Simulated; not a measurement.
# ThSiO4 (I4_1/amd) (192 atoms): cheaper and dearer calculations compared, part 5 of 5

Aim: see how far forces, energy, pressure and gap of ThSiO4 (I4_1/amd) (192 atoms) move when the settings change, and what each change costs. A setting counts as converged where the r.m.s. difference of forces stays under 1 % of the r.m.s. force.

Kohn-Sham DFT, PBE, PAW (set soft_2), plane waves.

The cell: 32 Th, 32 Si and 128 O. Only the Γ point is sampled in the main run, in a cell whose shortest periodic width is 13 Å. No spin–orbit coupling is included.

So far, gap on the k-mesh (eV): step 14 (what the reference run shows) 3.74.

## (15) Local order

Bonds and neighbours are counted at the geometry of the runs.

Density 6.68 g/cm³, 13.43 Å³ an atom.

g(r), total and by pair (bins of 0.2 Å):

```
r (Å)  total   O-O  O-Si  O-Th  Si-Si  Si-Th  Th-Th
 1.40   1.26  0.00  5.65  0.00   0.00   0.00   0.00
 1.60   1.89  0.00  8.50  0.00   0.00   0.00   0.00
 1.80   0.00  0.00  0.00  0.00   0.00   0.00   0.00
 2.00   0.00  0.00  0.00  0.00   0.00   0.00   0.00
 2.20   0.00  0.00  0.00  0.00   0.00   0.00   0.00
 2.40   2.53  3.21  0.00  4.95   0.00   0.00   0.00
 2.60   1.51  0.77  0.00  5.26   0.00   0.00   0.00
 2.80   0.00  0.00  0.00  0.00   0.00   0.00   0.00
 3.00   1.03  2.30  0.00  0.00   0.00   0.11   0.00
 3.20   1.18  1.87  0.00  0.00   0.00   6.34   0.00
 3.40   0.60  0.00  2.71  0.00   0.00   0.00   0.00
 3.60   1.39  3.10  0.02  0.00   0.00   0.00   0.00
 3.80   1.36  0.00  4.37  0.00   3.35   3.41   3.87
 4.00   0.55  0.00  0.00  0.00   5.05   5.00   4.54
 4.20   0.49  0.20  0.00  1.79   0.00   0.00   0.00
 4.40   1.42  0.66  0.78  4.29   0.00   0.00   0.00
 4.60   1.01  0.78  0.81  2.19   0.00   0.00   0.00
 4.80   1.66  1.70  2.73  1.37   0.00   0.00   0.00
 5.00   0.84  1.31  0.01  0.01   0.00   4.63   0.00
 5.20   0.56  1.20  0.00  0.01   0.00   0.38   0.00
 5.40   1.44  1.55  1.20  2.21   0.00   0.00   0.00
 5.60   0.48  0.60  0.95  0.00   0.00   0.00   0.00
 5.80   0.28  0.04  0.82  0.00   0.46   0.53   1.22
 6.00   2.82  2.67  2.02  2.07  10.43   3.12   9.66
 6.20   0.46  0.29  0.74  0.56   0.66   0.00   0.71
 6.40   0.98  0.91  1.58  0.79   0.95   0.00   0.90
 6.60   0.40  0.91  0.00  0.00   0.00   0.00   0.00
 6.80   1.08  1.39  1.40  0.69   0.00   0.00   0.00
```

Bonds by pair of elements; cutoffs follow the first minimum of g(r), held within bounds set by covalent radii, and pairs that aren't listed don't count as bonded:

```
pair A-B  cutoff (Å)  bonds  mean length (Å)  spread (Å)  shortest (Å)  B about A  A about B
    O-Si        1.95    128             1.51       0.025          1.44          1          4
    O-Th        3.18    256             2.51       0.055          2.39          2          8
```

How many atoms have how many bonded neighbours:

```
element  mean    3   4   8
      O     3  128   0   0
     Si     4    0  32   0
     Th     8    0   0  32
```

Bond angles, per cent of each kind in bins of 5°:

```
angle (°)  O-Th-O  Si-O-Th  O-Si-O  Th-O-Th
    50–55     0.4      0.0     0.0      0.0
    55–60     6.7      0.0     0.0      0.0
    60–65     0.0      0.0     0.0      0.0
    65–70     0.0      0.0     0.0      0.0
    70–75     3.4      0.0     0.0      0.0
    75–80    39.4      0.0     0.0      0.0
    80–85     0.1      0.0     0.0      0.0
    85–90     0.0      0.0     0.0      0.0
    90–95    11.4      0.0     0.0      0.0
   95–100     2.9     43.8     0.0      2.3
  100–105     0.0      6.2     4.7     97.7
  105–110     0.0      0.0    47.4      0.0
  110–115     0.0      0.0    47.9      0.0
  115–120     0.0      0.0     0.0      0.0
  120–125     0.0      0.0     0.0      0.0
  125–130     0.0      0.0     0.0      0.0
  130–135    11.3      0.0     0.0      0.0
  135–140     5.9      0.0     0.0      0.0
  140–145    11.5      0.0     0.0      0.0
  145–150     6.7      0.0     0.0      0.0
  150–155     0.3      0.0     0.0      0.0
  155–160     0.0     35.9     0.0      0.0
  160–165     0.0     14.1     0.0      0.0
```

Bond angles (no mean is given where the spread exceeds 20°):

```
  angle  count  mean (°)  spread (°)
 O-Th-O    896         -           -
Si-O-Th    256         -           -
 O-Si-O    192       110         2.6
Th-O-Th    128       102           1
```

Oxygen atoms by the number of network formers (Si, P, Ge, B, Al, As, Ga) bound to them:

```
network formers bound to O  O atoms  per cent
                         0        0         0
                         1      128       100
```

Network units: each former by its oxygen neighbours and how many of them bridge to another former:

```
former  O neighbours  bridging O  atoms
    Si             4           0     32
```

First main peaks of g(r), for some of the pairs, lie near 2.46 Å (O-O), 1.51 Å (O-Si), 2.51 Å (O-Th), 3.91 Å (Si-Si), 3.16 Å (Si-Th) and 3.91 Å (Th-Th). Counting bonds as in the table, all O atoms have 3, all Si atoms have 4 and all Th atoms have 8 bonded neighbours. Counting bonds to Si alone, not to Th, 0 % of the oxygens join two of these atoms and 100 % one. The commonest Si unit has 4 oxygens, 0 of them shared with other formers (32 of 32 atoms).

Local excerpt of 12 atoms (numbers count through the whole input) about O67, which bears the longest force; x, y, z are measured from there.

```
atom      x      y      z  distance (Å)  bonds  Löwdin charge (e)      Fx     Fy  Fz (eV/Å)
 O67   0.00   0.00   0.00          0.00      3              -0.71  -10.14  -0.09      -8.47
Si56   1.16   0.06   0.85          1.44      4               1.76    3.17  -3.93       1.88
 O60   2.38   0.02  -0.02          2.38      3              -0.71    6.78   0.02      -6.18
 O24   1.17  -1.20   1.74          2.42      3              -0.70    0.03  -5.43       4.90
 O61   1.16   1.17   1.77          2.42      3              -0.73   -0.04   9.45       8.02
Th49  -2.39   0.00  -0.68          2.48      8               1.41   -0.53   0.23      -0.26
Th76   1.12   0.01  -2.25          2.52      8               1.40    0.63  -0.28      -0.56
 O45   1.18  -2.34  -1.60          3.07      3              -0.70   -0.08   5.55      -5.08
 O22  -2.38  -1.18   1.55          3.08      3              -0.70   -0.11  -6.62      -5.92
 O57  -2.42   1.21   1.54          3.11      3              -0.70    0.03   5.51      -5.12
 O82   1.19   2.42  -1.61          3.14      3              -0.72   -0.16  -7.97      -6.65
 O89  -1.19  -0.01  -2.97          3.20      3              -0.70    6.03  -0.06       5.57
```

The column of bonds counts only the pairs O-Si within 1.95 Å, O-Th within 3.18 Å; other neighbours, such as metal atoms beside each other in a compound, aren't counted, and periodic images can show an atom twice.

## (16) Outcome

| Property | Result |
| --- | --- |
| free energy per atom | -2691.1936 eV/atom |
| density | 6.679 g/cm³ |
| pressure | 19.9 GPa |
| r.m.s. force component | 4.01 eV/Å |
| gap (highest filled to lowest empty level) | 3.737 eV |
| wall time of the 11 DFT runs | 8.4 min |

Tightening the reference moves its forces by 0.037 % with a cutoff of 500 eV and 0.053 % with the k-mesh 2×2×2, within the tolerance. Of the other numerical variants, support functions low (0.035 %), support functions high (0.039 %) and cutoff 350 eV (0.17 %) stay within 1 % of the reference. Among the changes of functional, dispersion, potentials or spin set against this reference, functional B3LYP moves the forces most, by 189 meV/Å r.m.s. (4.7 %). At 192 atoms the fastest of the runs at a preset level, support functions low, takes roughly 2.5 times the time of plane waves (whose run also made extra analyses, so the like-for-like ratio is larger), in 12 SCF cycles against 9. Differences between support functions and plane waves include what basis error the plane-wave run still has. The gap changes by +2.03 eV with HSE06.

The highest filled and lowest empty levels differ by 3.74 eV (at Γ alone); a semilocal functional tends to put such gaps too low. Counting bonds as in the table, all O atoms have 3, all Si atoms have 4 and all Th atoms have 8 bonded neighbours.

**Limits.** In the spin-polarised runs the search for a state of lower energy was switched off. The geometry starts from published positions, was displaced at random and isn't relaxed at this level: its force components are 4.0 eV/Å r.m.s. The published positions, changed by the recipe (random displacements or longer bonds to H), lie far from the minimum at this level of theory. The pressure of 20 GPa belongs to a cell and atoms that aren't relaxed at this level. Charged cells carry a uniform neutralising background, with no correction for images.

Measured cost of this study's runs, whether or not they are used above (SCF and DOS, ThSiO4, 192 atoms), all on 1 × NVIDIA H100 80GB HBM3 with 6 threads of AMD EPYC 7R13 (Zen 3), shared host:

| level | charge | k-mesh | cutoff | runs | wall time |
| --- | --- | --- | --- | --- | --- |
| PBE | 0 | 1×1×1 | 420 eV | 2 | 5 to 6.7 s each |
| B3LYP | 0 | 1×1×1 | 420 eV | 1 | 3.1 min |
| HSE06 | 0 | 1×1×1 | 420 eV | 1 | 3.3 min |
| RPBE | 0 | 1×1×1 | 420 eV | 1 | 5.5 s |
| PBE, high-accuracy support functions | 0 | 1×1×1 | 631 eV | 1 | 47 s |
| PBE, spin-polarised | +1 | 1×1×1 | 420 eV | 1 | 8.5 s |
| PBE | 0 | 1×1×1 | 350 eV | 1 | 4.6 s |
| PBE | 0 | 2×2×2 | 420 eV | 1 | 19 s |
| PBE, low-accuracy support functions | 0 | 1×1×1 | 420 eV | 1 | 17 s |
| PBE | 0 | 1×1×1 | 500 eV | 1 | 6.2 s |

[Logs are printed without paths, hosts, clocks, repeated set-up lines and the standing remarks that a program may print on its own settings, such as how far it seeks lower states.]

[Hosts, paths, dates, database ids (printed as entryN), source tags and the programs' standing remarks are cut or masked in the printed files.]
